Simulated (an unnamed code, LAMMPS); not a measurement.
**What do other settings change for glassy 29TiO2-71Al2O3 (mol %) (137 atoms)?**

Density of this cell: 3.22 g/cm³. The cell holds 137 atoms: 9 Ti, 44 Al and 84 O. Cell: a = 11.513 Å, b = 11.513 Å, c = 11.513 Å, α = 90.0°, β = 90.0°, γ = 90.0°. 137 atoms (9 Ti, 44 Al, 84 O) placed at random at 3.12 g/cm³, melted at 4000 K for 10 ps at fixed volume with the Morse and Coulomb pair potential with partial charges (Pedone, Malavasi, Menziani, Cormack and Segre, J. Phys. Chem. B 110, 11780 (2006)). Quenched from 4000 K to 300 K at 300 K/ps and fixed volume, held 10 ps at zero pressure.

Geometry: as in the input.

Reference run: Kohn-Sham DFT, PBE, PAW (set soft_2), plane waves (unnamed code), cutoff 420 eV, Γ point, gaussian smearing of 0.025 eV.

- r.m.s. force component: 0.9276 eV/Å
- pressure: 11.24 GPa
- gap (highest filled to lowest empty level): 2.434 eV
- SCF cycles: 11
- time: 29 s on 4 threads of AMD EPYC 7R43, shared host

Q: Estimate how much each variant changes the results, and its time and memory.
- functional HSE06
- functional r2SCAN (500 eV)
- functional LDA
- functional PBE0
- functional PBEsol

Differences are against the plane-wave reference (Kohn-Sham DFT, PBE, PAW (set soft_2), plane waves), whose r.m.s. force component is 0.928 eV/Å. Times are for 4 threads of AMD EPYC 7R43, shared host. The reference's time includes grids, which some other runs skip.

```csv
run,"Δ force, r.m.s. (meV/Å)",share of r.m.s. force (%),Δ pressure (GPa),Δ gap (eV),cycles,time,host memory (GiB)
reference,-,-,-,-,11,29 s,2.4
functional HSE06,125,13.5,-5.78,1.75,23,8.8 min,6.3
functional r2SCAN (500 eV),82.0,8.84,-5.04,0.380,12,61 s,4.8
functional LDA,123,13.3,-9.46,-0.0641,12,27 s,2.2
functional PBE0,126,13.6,-5.87,2.53,25,9.8 min,6.3
functional PBEsol,58.9,6.35,-4.20,-0.0033,12,28 s,2.3
```

Among the changes of functional, dispersion, potentials or spin set against this reference, functional PBE0 moves the forces most, by 126 meV/Å r.m.s. (14 %). The gap changes by +1.75 eV with HSE06. 

[Logs are printed without paths, hosts, clocks, repeated set-up lines and the standing remarks that a program may print on its own settings, such as how far it seeks lower states.]

[Hosts, paths, dates, database ids (printed as entryN), source tags and the programs' standing remarks are cut or masked in the printed files.]
